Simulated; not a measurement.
# The hydrogen interstitial H_i (bond centre, by F) in LiF (Fm-3m) at charge −1, part 2 of 2

Wanted: the geometry of H_i (bond centre, by F) at charge −1 in LiF (Fm-3m), and the states that it brings. We take a cell of 54 host atoms with 1 H put in.

Plane-wave PAW DFT, PBEsol and r2SCAN; relaxation and single points of a defect supercell at fixed charge in a uniform background.

So far: Set-up; Relaxing the atoms, PBEsol.

### Step 3. Single point

Level of this step: plane-wave PAW DFT, PBEsol; single point of a charged defect supercell on the structure relaxed with PBEsol; PAW set soft_1.

Defect states can disperse in a cell of this size, so the energy is taken again at a 2×2×2 shifted mesh, on the relaxed structure. This run also reports how far each state near the gap is spread.

The sampling is now a 2×2×2 shifted mesh.

qm1.point/input.yaml reads:

```yaml
crystal:
  checkpoint: "../qm1.relax.run"
  host: checkpoint
total_charge: -1
basis:
  ecutwfc: 420
  xc_grid: 2
hamiltonian:
  xc: pbesol
  pseudopotentials: { kind: paw, paw: { folder: soft_1 }, xc_functional: pbe }
kpoints:
  mp_grid: { grid: [2, 2, 2], shift: [0.5, 0.5, 0.5] }
scf:
  occupations: { method: fermi_dirac, width: 0.01 }
  max_iter: 80
output:
  forces: true
  eigenvalues: true
  charged_corrections:
    epsilon: 2.09
    static_epsilon: 9.46
    defect_position: [0.416667, 0.583333, 0.583333]
  eigenstates: { localisation: true }
  populations: true
  band_densities: [{ bands: [v1, v1] }, { bands: [c1, c1] }]
  write_density: true
  write_potential: true
  volumetric_format: npy
  elf: true
checkpoint:
  read: "../qm1.relax.run"
  write: "../qm1.point.run"
  compress: false
  write_wavefunctions: false
  write_every: 100000
```

On the command line:

```console
dft run input.yaml --threads 4 --pin off --max-ram 7536MiB --backend cpu --events-out ev --progress --plain --runs-dir out
```

Numbers of over 12 decimals in the logs are rounded to 6 here.

The log of the run:

```text
[...]
crystal.checkpoint: the structure is that of <dir>, a `relax` run, at its step 13: its result, under pbesol at a charge of -1 e; 55 atoms read, 0 with a starting moment; crystal.structure_sha256 for this input is
[...]
Crystal: 55 atoms, lattice volume = 434.138 Å³
Basis set: ecut = 420 eV, 8441 PW (Γ), exchange–correlation on 120×120×120 points (8 copies of the dense FFT grid, shifted against one another)
Bands: 191, of which v1, the nominal top of the filled ones, is band 136 counted from 1 (135 counted from 0)
Symmetry: 1 space group operations
[...]
k-points: 4 of 8 (time reversal used)
[...]
Stability of the state it starts from, as read at its close in the unpolarized treatment: not read negative (Ritz values of 1 − χ₀K, real part plus size of imaginary part, from 1.1 to 1.2, by its mixing steps under no symmetry)
[...]
iter 1 solved again at ethr=7.50e-7 eV; its pass at ethr=3.10e-3 eV (dr2=2.04e-3 eV) is discarded
[...]
SCF iter   6: F=-27183.012697 eV  HF=-27183.012697 eV  |F-HF|=5.17e-9  |Δ(HF+E_count)|=   6.79e-8  Δρ=1.93e-6  dr2=1.19e-8  ethr=3.68e-11  ⟨swp⟩=6.8  Hψ=3414  notcnv=0
SCF 1 converged in 6 iterations: F = -27183.012697 eV  dr2 = 1.19e-8
[...]
SCF converged after 6 iterations
Free energy (F): -27183.012697 eV
[...]
Internal energy: -27183.012697 eV  (E = F + TS)
E sigma→0 (E₀):  -27183.012697 eV
Fermi energy:    8.092367 eV
[...]
--- Forces (eV/Å), atoms counted from 1 ---
  atom   1  Li    -0.00178282    -0.00145630    -0.00107991
  atom   2  F     -0.00035914    -0.00020237     0.00003177
  [... 9 atoms left out ...]
  atom  12  F     -0.00116832    -0.00104332    -0.00135412
  [... 3 atoms left out ...]
  atom  16  F     -0.00168919    -0.00159445    -0.00102183
  [... 11 atoms left out ...]
  atom  28  F      0.01438451     0.01101940     0.01293889
  atom  29  Li     0.00102536     0.00055751    -0.00351800
  atom  30  F      0.00569770     0.00382690     0.00223040
  [... 2 atoms left out ...]
  atom  33  Li     0.00185982    -0.00340381     0.00035220
  [... 1 atom left out ...]
  atom  35  Li    -0.01076640     0.01093318     0.01161616
  [... 11 atoms left out ...]
  atom  47  Li     0.01000571    -0.00621313     0.01054699
  [... 3 atoms left out ...]
  atom  51  Li     0.01085430     0.01123889    -0.00733895
  [... 3 atoms left out ...]
  atom  55  H     -0.01809286    -0.00814333    -0.01057869
  max |Σ_I F_I| component: 9.93e-6 eV/Å
--- Charged-cell corrections in eV (Makov–Payne, q = -1.000 e, ε = 2.090 of the electrons, 9.460 with the ions) ---
[...]
E_corr1          = +1.314032  (monopole, q²α_M/2εL)
  F Makov-Payne    = n/a  (the rows are of the electrons' constant alone; dft place-levels tells what screens the charge)
[...]
--- Band table (eV) ---
[...]
[... further k-points left out ...]
--- Löwdin populations: 55 sites ---
  site symbol       q [e]
     0     Li      2.2237
     1      F      7.7207
  [... 9 atoms left out ...]
    11      F      7.7208
  [... 3 atoms left out ...]
    15      F      7.7208
  [... 11 atoms left out ...]
    27      F      7.7371
    28     Li      2.2236
    29      F      7.7373
  [... 2 atoms left out ...]
    32     Li      2.2236
  [... 1 atom left out ...]
    34     Li      2.2481
  [... 11 atoms left out ...]
    46     Li      2.2479
  [... 3 atoms left out ...]
    50     Li      2.2480
  [... 3 atoms left out ...]
    54      H      1.6518
  spilling = 0.006114 (of n_electrons = 272.000000)
--- Band densities, each state counted as filled ---
  window                                       electrons  max residual (eV)  cut levels
  bands: [v1, v1]                               2.000000             1.8e-9           0
  bands: [c1, c1]                               2.000000             4.8e-4           0
```

Wall time 29 s (4 threads of Arm Neoverse V1, shared host); peak memory 1.7 GiB; 1.8 min of CPU time.

Under PBEsol at a 2×2×2 shifted mesh the largest force component on this structure is 0.02 eV/Å.

States next to the filling edge at the first k-point, on the run's own zero (eigenstates.tsv). The participation number counts the atoms that a state is spread over, of 55; bands count from 0.

| spin | band | energy (eV) | occupation | participation | largest share on | share |
| --- | --- | --- | --- | --- | --- | --- |
| both | 130 | 1.173 | 2.00 | 9.6 | F34 | 0.17 |
| both | 131 | 1.182 | 2.00 | 8.5 | F28 | 0.21 |
| both | 132 | 1.286 | 2.00 | 5.4 | F28 | 0.38 |
| both | 133 | 1.457 | 2.00 | 6.1 | F46 | 0.32 |
| both | 134 | 1.469 | 2.00 | 5.9 | F34 | 0.29 |
| both | 135 | 5.835 | 2.00 | 3.1 | H55 | 0.55 |
| both | 136 | 10.293 | 0.00 | 49.4 | F54 | 0.03 |
| both | 137 | 11.248 | 0.00 | 50.8 | F28 | 0.03 |
| both | 138 | 11.611 | 0.00 | 42.5 | F18 | 0.04 |
| both | 139 | 11.612 | 0.00 | 42.3 | F32 | 0.03 |
| both | 140 | 11.660 | 0.00 | 42.5 | F18 | 0.04 |

Under PBEsol at the first k-point of a 2×2×2 shifted mesh, the highest filled state is spread over 3 of 55 atoms, and the lowest empty one, 4.46 eV above it, is spread over 49 of 55 atoms.

Valence electrons by atom (Löwdin), nearest atoms first, with the excess over far atoms of the same element, which can also hold differences between inequivalent host sites (the log counts sites from 0):

| atom | distance from the centre (Å) | electrons | excess |
| --- | --- | --- | --- |
| Li35 | 0.97 | 2.248 | 0.024 |
| F28 | 1.27 | 7.737 | 0.015 |
| H55 | 1.39 | 1.652 | - |
| Li47 | 2.16 | 2.248 | 0.024 |
| Li51 | 2.18 | 2.248 | 0.024 |
| F12 | 2.26 | 7.721 | -0.001 |
| F16 | 2.27 | 7.721 | -0.001 |
| Li29 | 2.27 | 2.224 | 0.000 |

Smooth density of the highest filled band in the bc plane at fractional x = 0.417, through the centre, with atoms of F within 0.45 Å of it.

Ten steps, logarithmic in the rise over the least value, from '_' (0.000 Å⁻³) to '@' (0.058 Å⁻³), each cell a mean:
```
________________::++%%@@@@**--__________________
__________________::++%%%%++::__________________
____________________..++****::__________________
______________________==####==__________________
__________________..::..::--::..::::..__________
__________________::--==++++++++++==::..________
__________________..--++**##%%%%##**==::________
____________________..==**%%@@@@%%##++::________
________________..____..==##@@@@@@%%++..________
::____________..::::..==--==%%@@@@%%++::==::..::
==::__......__..--++++++##++==##%%%%++--##**++**
**==::__....__..--**%%%%####--==**##++::####%%@@
%%**--..________::++##@@%%++==..==++==..==++%%@@
%%**==::________..--**##%%++..__::----::__..++%%
**++==::__________..--++**++::____..::..____::++
------..____________..::----::..______________::
......__________________......__________________
________________________________________________
______......____________....____________________
__________..____________....____________________
__________..____..::::..__..____________________
______________..::====--::______________________
______________..--++**++==::____________________
______________..--**##%%**==::__________________
```
Columns run along b (8.5 Å), rows up along c (8.5 Å). Atoms in or near the plane, at fractional coordinates: F at (0.48, 0.48), F at (0.48, 0.89), F at (0.89, 0.48).

Smooth density of the lowest empty band in the bc plane at fractional x = 0.417, through the centre, with atoms of F within 0.45 Å of it.

Ten steps, logarithmic in the rise over the least value, from '0' (0.24 × 1e-3 Å⁻³) to '9' (8.95 × 1e-3 Å⁻³), each cell a mean:
```
787778753114433467777877
776346775337863467644577
886586677646872577648658
998577478864442678857847
999854478887524688875447
999987678887755678888667
899998777887765578888777
788888766777654457787766
577777644455543545666654
454344542111232345542233
443364333246503456534763
355355134237852567754884
256533244414771577774674
156665555541351578886432
256777666654221478888641
355677666655432367888753
454567666654333467777775
664235666652135677644677
886354577753544788747668
998556367764564789857847
999853256765333789985537
999986446666534789998667
999998655555545789999878
899998643312344578999877
```
Columns run along b (8.5 Å), rows up along c (8.5 Å). Atoms in or near the plane, at fractional coordinates: F at (0.48, 0.48), F at (0.48, 0.89), F at (0.89, 0.48).

ELF in the bc plane at fractional x = 0.417, through the centre, with atoms of F within 0.45 Å of it. It is the smooth field of the valence electrons, not physical close to the nuclei.

Ten even steps from '_' (0.02) to '@' (0.80), each cell a mean:
```
____==**++..______==@@@@@@**________==**++::____
__..**@@@@##::____--@@@@@@@@++____..**@@@@##::__
__..**@@@@@@##::__..##@@@@@@%%::____**@@@@@@##::
____==%%@@@@@@++____--##@@@@%%==____--%%@@@@@@++
..__..++%%@@@@**..____::++##**--____..++%%@@@@**
..____..--****==..________....________..--****==
__________....______________________________..__
____....________________________________________
____==**++..______..==--..____________--==::____
____**@@@@##::____--%%%%**::________..**%%%%++__
..__++@@@@@@##..__==@@@@@@%%::______..**@@@@@@**
==__::%%@@@@@@==__--%%@@@@@@##..______++@@@@@@@@
##..__==%%@@%%++....**@@@@@@%%--______::##@@@@@@
##::____--****==..__..**%%@@%%==________--##@@@@
--..__________________..--==--..__________..--==
______..____________________________....________
____--++++..________==++==..________==**++::____
____++%%@@##::______**%%%%##::____..**@@@@##::__
____**@@@@@@##..____**@@@@@@##..____**@@@@@@##::
____==%%@@@@@@++____--%%@@@@@@++____--%%@@@@@@++
..__..++%%@@%%++..____==%%@@@@**..__..++%%@@@@**
..____..==****--________::++**==..____..==****==
__________....____..::..____..____________......
____....__________--####==..________....________
```
Columns run along b (8.5 Å), rows up along c (8.5 Å). Atoms in or near the plane, at fractional coordinates: F at (0.48, 0.48), F at (0.48, 0.89), F at (0.89, 0.48).

### Step 4. Single point, r2SCAN

r2SCAN on the same structure is run to see how far the result rests on the functional, though not on the errors that semilocal functionals share; the sampling changes too, to one point at (¼, ¼, ¼), so differences hold both changes.

The sampling is now one point at (¼, ¼, ¼).

qm1.r2scan/input.yaml reads:

```yaml
crystal:
  checkpoint: "../qm1.relax.run"
  host: checkpoint
total_charge: -1
basis:
  ecutwfc: 500
  xc_grid: 2
hamiltonian:
  xc: r2scan
  pseudopotentials: { kind: paw, paw: { folder: soft_1 } }
kpoints:
  mp_grid: { grid: [1, 1, 1], shift: [0.25, 0.25, 0.25] }
scf:
  occupations: { method: fermi_dirac, width: 0.01 }
  max_iter: 80
output:
  forces: true
  eigenvalues: true
  charged_corrections:
    epsilon: 2.09
    static_epsilon: 9.46
    defect_position: [0.416667, 0.583333, 0.583333]
checkpoint:
  write: "../qm1.r2scan.run"
  compress: false
  write_wavefunctions: false
  write_every: 100000
```

The log of the run:

```text
[...]
Crystal: 55 atoms, lattice volume = 434.138 Å³
Basis set: ecut = 500 eV, 11017 PW (Γ), exchange–correlation on 128×128×128 points (8 copies of the dense FFT grid, shifted against one another)
Bands: 191, of which v1, the nominal top of the filled ones, is band 136 counted from 1 (135 counted from 0)
Symmetry: 1 space group operations
[...]
k-points: 1
[...]
SCF iter   1: F=—  HF=-27494.747655 eV  |F-HF|=—  |Δ(HF+E_count)|=         —  Δρ=6.67e-2  dr2=1.42e1  dr2_τ=6.16e-1  ethr=3.10e-3  ⟨swp⟩=5.0  Hψ=749  notcnv=0  defer=39
[...]
SCF iter   3: F=—  HF=-27500.877199 eV  |F-HF|=—  |Δ(HF+E_count)|=    1.55e0  Δρ=1.42e-2  dr2=4.59e-1  dr2_τ=5.01e-2  ethr=1.68e-3  ⟨swp⟩=4.0  Hψ=375  notcnv=0  defer=14
[...]
--- Forces (eV/Å), atoms counted from 1 ---
  atom   1  Li    -0.00002300     0.00095705     0.00033842
  atom   2  F     -0.00007381     0.00082374     0.00020642
  [... 9 atoms left out ...]
  atom  12  F     -0.00399733     0.00228483    -0.00011722
  [... 3 atoms left out ...]
  atom  16  F     -0.00451308    -0.00096452     0.00212494
  [... 11 atoms left out ...]
  atom  28  F     -0.02970413    -0.03246597    -0.03059351
  atom  29  Li    -0.00489838    -0.00235832     0.00354312
  atom  30  F      0.03512426     0.03387253    -0.03626291
  [... 2 atoms left out ...]
  atom  33  Li    -0.00400721     0.00292464    -0.00453572
  [... 1 atom left out ...]
  atom  35  Li    -0.02726924     0.02756295     0.02910007
  [... 11 atoms left out ...]
  atom  47  Li     0.02749351    -0.02402405     0.02807037
  [... 3 atoms left out ...]
  atom  51  Li     0.02887969     0.02836776    -0.02492366
  [... 3 atoms left out ...]
  atom  55  H     -0.00459966     0.00465424     0.00214130
  max |Σ_I F_I| component: 5.82e-3 eV/Å
[...]
E_corr1          = +1.314032  (monopole, q²α_M/2εL)
[...]
--- Band table (eV) ---
[...]
[key lines of the parts left out:]
SCF converged after 10 iterations
Free energy (F): -27500.805232 eV
Fermi energy:    8.240604 eV
```

The job ended after 13 s (4 threads; peak memory 1 GiB; 49 s of CPU time).

Under r2SCAN at one point at (¼, ¼, ¼) the largest force component on this structure is 0.04 eV/Å. Filled and empty levels lie 5.36 eV apart, against 4.48 eV under PBEsol at the same k-points.

From the caveats of place-levels on the PBEsol run of this state at a 2×2×2 shifted mesh, each cut to its opening words:

- charge −1: its alignment with the host at atomic sites is doubtful: the cell is too small to show whether the defect's potential has decayed: take a larger one

### Step 5. Outcome

* charge: −1
* total moment: none, the run has no spin polarisation
* energy gained in the first finished relaxation of this state as set up: 8.54 eV, from the start as set up
* largest displacement from the places given at the start (PBEsol): 1.39 Å
* neighbours of H55 (PBEsol): Li 1.67, Li 1.67, Li 1.67, Li 1.67, F 2.11, F 2.11, F 2.12, F 2.12 Å
* correction by place-levels, image charge and alignment (PBEsol): 0.29 eV
* highest filled state at the first k-point: spread over 3 of 55 atoms
* lowest empty state at the first k-point: 4.46 eV above it, spread over 49 of 55 atoms

What this shows: At charge −1 the cell relaxes by 8.54 eV from its start (a figure that depends in part on that start) in its first finished relaxation; after the last one (PBEsol) atoms stand up to 1.39 Å from the places given at the start; at the first k-point the highest filled state is spread over 3 of 55 atoms and the lowest empty one lies 4.46 eV above it. place-levels (PBEsol) holds charge −1 at 0 μB, and puts (0/−1) at 5.42 eV (no change of the lowest state) above the valence top, with a gap of 9.06 eV. The energy fell by 8.544 eV from the randomly displaced start; against the sites as typed, H55 ends farthest off, by 1.39 Å, once the mean shift is taken out. H55 ends 1.39 Å from where it was put, so the defect's name tells the start alone. Against a neutral run at the same places, place-levels reads the difference in charge as narrow (0.65 Å where it is widest against the cell, wide from 1.20 Å); the carrier so read can be that of either run. What this leaves open: the images are only 8.5 Å apart; PBEsol makes the gap too small and tends to spread out bound carriers.

[Logs are printed without paths, hosts, clocks, repeated set-up lines and the standing remarks that a program may print on its own settings, such as how far it seeks lower states.]

[Hosts, paths, dates, database ids (printed as entryN), source tags and the programs' standing remarks are cut or masked in the printed files.]

[A defect's name tells the site on which it was built; relaxed atoms can leave that site.]

[For some hosts the program warned that the k-mesh of the response run may be too coarse for force constants and the static dielectric constant; such warnings are not shown here.]
